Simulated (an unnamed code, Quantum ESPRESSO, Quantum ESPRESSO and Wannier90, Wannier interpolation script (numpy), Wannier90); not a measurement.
# TiRh: intrinsic spin Hall effect

How well does TiRh turn a charge current into a spin current?

Main program and level: Quantum ESPRESSO and Wannier90; PBE, plane waves, spinors with spin–orbit coupling; Wannier interpolation.

Report form: the programs' logs are mostly left out.

## Step 1: Starting point

It takes space group Pm-3m (No. 221, cubic). The conventional cell has a = 3.115 Å, b = 3.115 Å, c = 3.115 Å, α = 90.00°, β = 90.00°, γ = 90.00°. Nearest to Ti lie 8 Rh at 2.70 Å. Nearest to Rh lie 8 Ti at 2.70 Å. Farther neighbours are not listed.

The cell is taken from the Materials Project. The cell comes from a database of computed structures and need not be a phase that has been made.

## Step 2: SCF on spinors

Without spin–orbit coupling the spin Hall conductivity of a non-magnetic crystal vanishes, so the run uses two-component states. It also sets the energy scale for the windows of the Wannier step.

scf.in

```
&control
  calculation = 'scf', prefix = 'w', outdir = './tmp', pseudo_dir = './pseudo'
/
&system
  ibrav = 0, nat = 2, ntyp = 2
  ecutwfc = 75
  occupations = 'smearing', smearing = 'fd', degauss = 0.003675
  nbnd = 55
  noncolin = .true., lspinorb = .true.
/
&electrons
  conv_thr = 1e-09, mixing_beta = 0.4, mixing_mode = 'plain', electron_maxstep = 100
/
CELL_PARAMETERS angstrom
 3.11520200 0.00000000 0.00000000
 0.00000000 3.11520200 0.00000000
 0.00000000 0.00000000 3.11520200
ATOMIC_SPECIES
 Ti 1.0 Ti.upf
 Rh 1.0 Rh.upf
ATOMIC_POSITIONS crystal
 Ti 0.50000000 0.50000000 0.50000000
 Rh 0.00000000 0.00000000 0.00000000
K_POINTS automatic
 7 7 7 0 0 0
```

Started as:

```
> OMP_NUM_THREADS=1 mpirun -n 2 pw.x -nk 2 -in scf.in > scf.out
```

Elapsed: 33 s, on 2 MPI ranks of Arm Neoverse V2, shared host; 65 s of CPU time.

Read from the output:

```
Fermi energy : 18.54 eV
```

The run, held to time reversal, converged; its Fermi energy lies at 18.54 eV on this program's zero.

## Step 3: States along a path

A path that lies mostly off the mesh serves as the test of the interpolation.

bands.in

```
&control
  calculation = 'bands', prefix = 'w', outdir = './tmp', pseudo_dir = './pseudo', verbosity = 'low'
/
&system
  ibrav = 0, nat = 2, ntyp = 2
  ecutwfc = 75
  occupations = 'smearing', smearing = 'fd', degauss = 0.003675
  nbnd = 55
  noncolin = .true., lspinorb = .true.
/
&electrons
  conv_thr = 1e-09, mixing_beta = 0.4, mixing_mode = 'plain', electron_maxstep = 100, diago_full_acc = .true.
/
CELL_PARAMETERS angstrom
 3.11520200 0.00000000 0.00000000
 0.00000000 3.11520200 0.00000000
 0.00000000 0.00000000 3.11520200
ATOMIC_SPECIES
 Ti 1.0 Ti.upf
 Rh 1.0 Rh.upf
ATOMIC_POSITIONS crystal
 Ti 0.50000000 0.50000000 0.50000000
 Rh 0.00000000 0.00000000 0.00000000
K_POINTS crystal_b
6
 0.00000000 0.00000000 0.00000000 10
 0.00000000 0.50000000 0.00000000 10
 0.50000000 0.50000000 0.00000000 10
 0.00000000 0.00000000 0.00000000 10
 0.50000000 0.50000000 0.50000000 10
 0.00000000 0.50000000 0.00000000 10
```

Started as:

```
> OMP_NUM_THREADS=1 mpirun -n 2 pw.x -nk 2 -in bands.in > bands.out
```

Elapsed: 58 s, on 2 MPI ranks.

## Step 4: Non-self-consistent run

This interface needs every point of a uniform mesh, without symmetry, and many empty states for the outer window.

nscf.in

```
&control
  calculation = 'nscf', prefix = 'w', outdir = './tmp', pseudo_dir = './pseudo', verbosity = 'low'
/
&system
  ibrav = 0, nat = 2, ntyp = 2
  ecutwfc = 75
  occupations = 'smearing', smearing = 'fd', degauss = 0.003675
  nbnd = 90
  noncolin = .true., lspinorb = .true.
  nosym = .true., noinv = .true.
/
&electrons
  conv_thr = 1e-09, mixing_beta = 0.4, mixing_mode = 'plain', electron_maxstep = 100, diago_full_acc = .true.
/
CELL_PARAMETERS angstrom
 3.11520200 0.00000000 0.00000000
 0.00000000 3.11520200 0.00000000
 0.00000000 0.00000000 3.11520200
ATOMIC_SPECIES
 Ti 1.0 Ti.upf
 Rh 1.0 Rh.upf
ATOMIC_POSITIONS crystal
 Ti 0.50000000 0.50000000 0.50000000
 Rh 0.00000000 0.00000000 0.00000000
K_POINTS crystal
125
 0.0000000000 0.0000000000 0.0000000000 0.00800000
 0.0000000000 0.0000000000 0.2000000000 0.00800000
 0.0000000000 0.0000000000 0.4000000000 0.00800000
 ... (the rest of the uniform mesh)
```

Started as:

```
> OMP_NUM_THREADS=1 mpirun -n 2 pw.x -nk 2 -in nscf.in > nscf.out
```

It took 4.9 min on 2 MPI ranks.

## Step 5: Overlaps, projections and spin matrices

Overlaps between neighbouring points give spreads and the position operator; the spin matrices serve the spin current.

pw2wan.in

```
&inputpp
  outdir = './tmp', prefix = 'w', seedname = 'w'
  write_mmn = .true., write_amn = .true., write_spn = .true., spn_formatted = .true.
/
```

Started as:

```
> OMP_NUM_THREADS=1 mpirun -n 2 pw2wannier90.x -in pw2wan.in > pw2wannier90.out
```

Elapsed: 62 s, on 2 MPI ranks.

## Step 6: Another try

This run tests a mistake that is easy to make.

w.win

```
num_wann = 36
num_bands = 74
exclude_bands = 1-16
dis_win_max = 61.88
dis_froz_max = 43.94
dis_num_iter = 100
dis_conv_tol = 1e-7
dis_mix_ratio = 0.8
num_iter = 0
conv_tol = 1e-6
conv_window = 4
num_print_cycles = 50
guiding_centres = true
spinors = true
spn_formatted = true
write_u_matrices = true
begin projections
f=0.500000,0.500000,0.500000:s;p;d
f=0.000000,0.000000,0.000000:s;p;d
end projections
begin unit_cell_cart
ang
 3.11520200 0.00000000 0.00000000
 0.00000000 3.11520200 0.00000000
 0.00000000 0.00000000 3.11520200
end unit_cell_cart
begin atoms_frac
Ti 0.50000000 0.50000000 0.50000000
Rh 0.00000000 0.00000000 0.00000000
end atoms_frac
mp_grid = 5 5 5
begin kpoints
 0.0000000000 0.0000000000 0.0000000000
 0.0000000000 0.0000000000 0.2000000000
 0.0000000000 0.0000000000 0.4000000000
 ... (the rest of the uniform mesh)
end kpoints
```

Started as:

```
> OMP_NUM_THREADS=1 wannier90.x w > wannier90_bad.out
```

The program refused the input before any cycle.

The program's message: “dis_windows: More states in the frozen window than target WFs”

The fault put into the input: more frozen states than functions.

Every frozen state needs a function of its own, and at some k-point this window holds more states than there are functions. The top of the frozen window has to come down.

## Step 7: Wannier90

The subspace is chosen for smoothness across the zone with the frozen states kept; with no localisation steps the functions are the projections of the trial orbitals on that subspace.

Changes to w.win since step 6:

```diff
@@ -4,3 +4,3 @@
 dis_win_max = 61.88
-dis_froz_max = 43.94
+dis_froz_max = 21.54
 dis_num_iter = 100
```

Started as:

```
> OMP_NUM_THREADS=1 mpirun -n 2 wannier90.x w > wannier90.out
```

Numbers from this step:

```yaml
gauge_invariant_spread: 27.19 Å²
diagonal_spread: 5.26e-5 Å²
off_diagonal_spread: 19.72 Å²
total_spread: 46.91 Å²
```

## Step 8: Check of the interpolation

Before any sum the model is held against the path.

w.win

```
(the same file with)
geninterp = true
```

Started as:

```
> OMP_NUM_THREADS=1 postw90.x w > geninterp.out
```

Wannier model against the run's bands. Electronic bands along the path, in eV, zero at the Fermi level; # counts the bands kept:

| point | #11 | #12 | #13 | #14 | #15 | #16 | #17 | #18 |
| --- | --- | --- | --- | --- | --- | --- | --- | --- |
| Γ | -2.25 | -2.25 | 0.75 | 0.75 | 0.75 | 0.75 | 2.38 | 2.38 |
| halfway | -2.08 | -2.08 | -0.07 | -0.07 | 0.96 | 0.96 | 1.14 | 1.14 |
| X | -1.74 | -1.74 | -1.12 | -1.12 | 0.24 | 0.24 | 0.30 | 0.30 |
| halfway | -1.37 | -1.37 | -0.23 | -0.23 | 0.21 | 0.21 | 1.33 | 1.33 |
| M | -0.09 | -0.09 | 0.57 | 0.57 | 0.76 | 0.76 | 1.16 | 1.16 |
| halfway | -2.31 | -2.31 | 0.36 | 0.36 | 0.41 | 0.41 | 0.83 | 0.83 |
| Γ | -2.25 | -2.25 | 0.75 | 0.75 | 0.75 | 0.75 | 2.38 | 2.38 |
| halfway | -3.13 | -3.13 | 0.71 | 0.71 | 0.71 | 0.71 | 1.37 | 1.37 |
| R | -1.77 | -1.77 | -0.84 | -0.84 | -0.84 | -0.84 | 2.39 | 2.39 |
| halfway | -1.37 | -1.37 | -0.23 | -0.23 | 0.33 | 0.33 | 0.97 | 0.97 |
| X | -1.74 | -1.74 | -1.12 | -1.12 | 0.24 | 0.24 | 0.30 | 0.30 |

The same for DFT:

| point | #11 | #12 | #13 | #14 | #15 | #16 | #17 | #18 |
| --- | --- | --- | --- | --- | --- | --- | --- | --- |
| Γ | -2.25 | -2.25 | 0.75 | 0.75 | 0.75 | 0.75 | 2.38 | 2.38 |
| X | -1.74 | -1.74 | -1.12 | -1.12 | 0.25 | 0.25 | 0.30 | 0.30 |
| M | -0.10 | -0.10 | 0.53 | 0.53 | 0.72 | 0.72 | 1.15 | 1.15 |
| Γ | -2.25 | -2.25 | 0.75 | 0.75 | 0.75 | 0.75 | 2.38 | 2.38 |
| R | -1.76 | -1.76 | -0.84 | -0.84 | -0.84 | -0.84 | 2.38 | 2.38 |
| X | -1.74 | -1.74 | -1.12 | -1.12 | 0.25 | 0.25 | 0.30 | 0.30 |

This step gave:

```
miss along the path near the Fermi energy, r.m.s.  : 0.0155 eV
miss along the path near the Fermi energy, largest : 0.0525 eV
```

## Step 9: Berry-phase sums

The spin Berry curvature peaks sharply where spin–orbit coupling splits states near the Fermi energy, so the sum is repeated on finer meshes, and a temperature smooths the occupation step.

A script takes Wannier90's subspace and gauge as they are, with no iterations of its own, and reads the exact spin matrices. Pairs of states closer than 0.02 eV are damped in the spin and orbital sums (the key broadening serves the optics alone). Meshes are rounded to multiples of the Wannier mesh, and the results are averaged over the point group, which imposes its zeros and equalities. 

berry.in

```
seed = w
model = wannier90
reduce_mesh = true
fermi_energy = 18.54093
temperature = 300
threads = 2
electrons = 13
meshes = 25 25 25  55 55 55  80 80 80
outer_window = 10.81 61.88
frozen_window = 10.81 21.54
broadening = 0.1
```

Started as:

```
> python berry.py berry.in
```

Wall time 62 s (2 threads); peak memory 0.59 GiB; 2 min of CPU time.

The model follows the run's bands within 1.5 eV of the Fermi energy to 16 meV r.m.s. and 52 meV at worst, inside the 50 and 400 meV that were set as limits.

On the meshes from coarse to fine the spin Hall component z:xy at 300 K reads 388, 378 and 381 (hbar/e) S/cm. The last step changes it by under 1 %, so at the Fermi energy the sum has settled for this model.

T = 300 K, mesh [80, 80, 80]. Spin Hall conductivity, z:xy = x:yz = y:zx against shift of the Fermi energy, zero at the neutral filling:

shift of the Fermi energy (eV), spin Hall conductivity, z:xy = x:yz = y:zx ((hbar/e) S/cm) and a bar from the least value:
```
    -1.50         40 #######
    -1.40         37 #######
    -1.30         35 ######
    -1.20         36 ######
    -1.10         41 #######
    -1.00         54 ########
    -0.90         88 #########
    -0.80         66 ########
    -0.65         -1 ####
    -0.55        -14 ####
    -0.45         -3 ####
    -0.35         83 #########
    -0.25        400 ###########################
    -0.15        448 ##############################
    -0.05        434 #############################
     0.00        381 ##########################
     0.05        336 ########################
     0.15        294 #####################
     0.25        339 ########################
     0.35        295 #####################
     0.45        134 ############
     0.55         72 #########
     0.65        239 ##################
     0.80        322 #######################
     0.90        218 #################
     1.00        230 ##################
     1.10        -14 ####
     1.20        -63 #
     1.30        -41 ##
     1.40        -78 
     1.50        -67 #
```

## Step 10: Spin Hall conductivity by postw90

postw90 gives one component by its own formula, as a check of size and sign.

w.win

```
(the same file with)
berry = true
berry_task = shc
shc_method = qiao
berry_kmesh = 15 15 15
shc_alpha = 1
shc_beta = 2
shc_gamma = 3
kubo_adpt_smr = false
kubo_smr_fixed_en_width = 0.1
fermi_energy_min = 17.5409
fermi_energy_max = 19.5409
fermi_energy_step = 0.1
```

Started as:

```
> OMP_NUM_THREADS=1 mpirun -n 2 postw90.x w > shc.out
```

T = 0 K, mesh [15, 15, 15]. The spin Hall conductivity, z:xy by shift of the Fermi energy, zero at the Fermi energy typed for the model:

| shift of the Fermi energy (eV) | spin Hall conductivity, z:xy ((hbar/e) S/cm) |
| --- | --- |
| -1.000 | 88.4 |
| -0.900 | 79.3 |
| -0.800 | 76.3 |
| -0.700 | 31.2 |
| -0.600 | 28.4 |
| -0.500 | 18.7 |
| -0.400 | 30.1 |
| -0.300 | -12.2 |
| -0.200 | 222 |
| -0.100 | 532 |
| 0.000 | 246 |
| 0.100 | 43.7 |
| 0.200 | 305 |
| 0.300 | 313 |
| 0.400 | -78.9 |
| 0.500 | -152 |
| 0.600 | 34.7 |
| 0.700 | 66.5 |
| 0.800 | 332 |
| 0.900 | 70.1 |
| 1.000 | 80.1 |

The scan is centred on the Fermi energy typed for the model. At zero temperature and on this coarse mesh it is a rough check: at zero shift it gives 246, and the dense sum at 300 K gave 381 for this component. The two also damp close pairs of states differently (0.1 and 0.02 eV), which matters where spin–orbit splittings are that small.

## Step 11: By hand

The volume an atom is 15.12 Å³, and its cube root, d = 2.47 Å, serves as a length scale. One conductance quantum over that length gives (e²/h)/d = 3.874×10⁻⁵ S / 2.47×10⁻⁸ cm = 1568 S/cm. The computed 381 (ħ/e) × S/cm is 0.24 of that. For a sample with a resistivity of 50 μΩ cm (σ = 2×10⁴ S/cm, a value assumed for the example) the spin Hall angle, θ = (2e/ħ) σ_s/σ, would be 2 × 381/20000 = 3.8 %; authors who leave out the factor 2 quote half of that.

## Step 12: What came out

```json
{"spin Hall conductivity z:xy (spin:current,field) at 300 K": "381 (hbar/e) S/cm", "Wannier functions": "36, miss along the path 16 meV r.m.s. near the Fermi energy"}
```

The spin Hall conductivity z:xy is 381 (hbar/e) S/cm. Within ±1.0 eV this spin Hall component is largest in size, about 467, with the Fermi energy shifted by -0.10 eV; away from zero shift the mesh wasn't checked. Along the transition series the intrinsic spin Hall conductivity tends to be negative up to about seven s and d electrons an atom and positive beyond, following the sign of L·S. This crystal has 6.5, near the change of sign. Only the intrinsic part is computed; wherever there are carriers, scattering adds side-jump and skew parts of either sign. The cell comes from a database of computed structures and need not be a phase that has been made.

[Logs and program files are shortened in this print: banners, set-up blocks, solver, clock and traceback lines can be left out without a mark of their own.]

[Logs are printed without paths, hosts, clocks, repeated set-up lines and the standing remarks that a program may print on its own settings, such as how far it seeks lower states.]

[Hosts, paths, dates, database ids (printed as entryN), source tags and the programs' standing remarks are cut or masked in the printed files.]

[Where a cell is said to come from a database of computed structures, the database is the Materials Project.]

[Lattice constants of own cells that a recipe calls measured were typed without a cited source.]

[This study's Quantum ESPRESSO runs used version 7.5.]
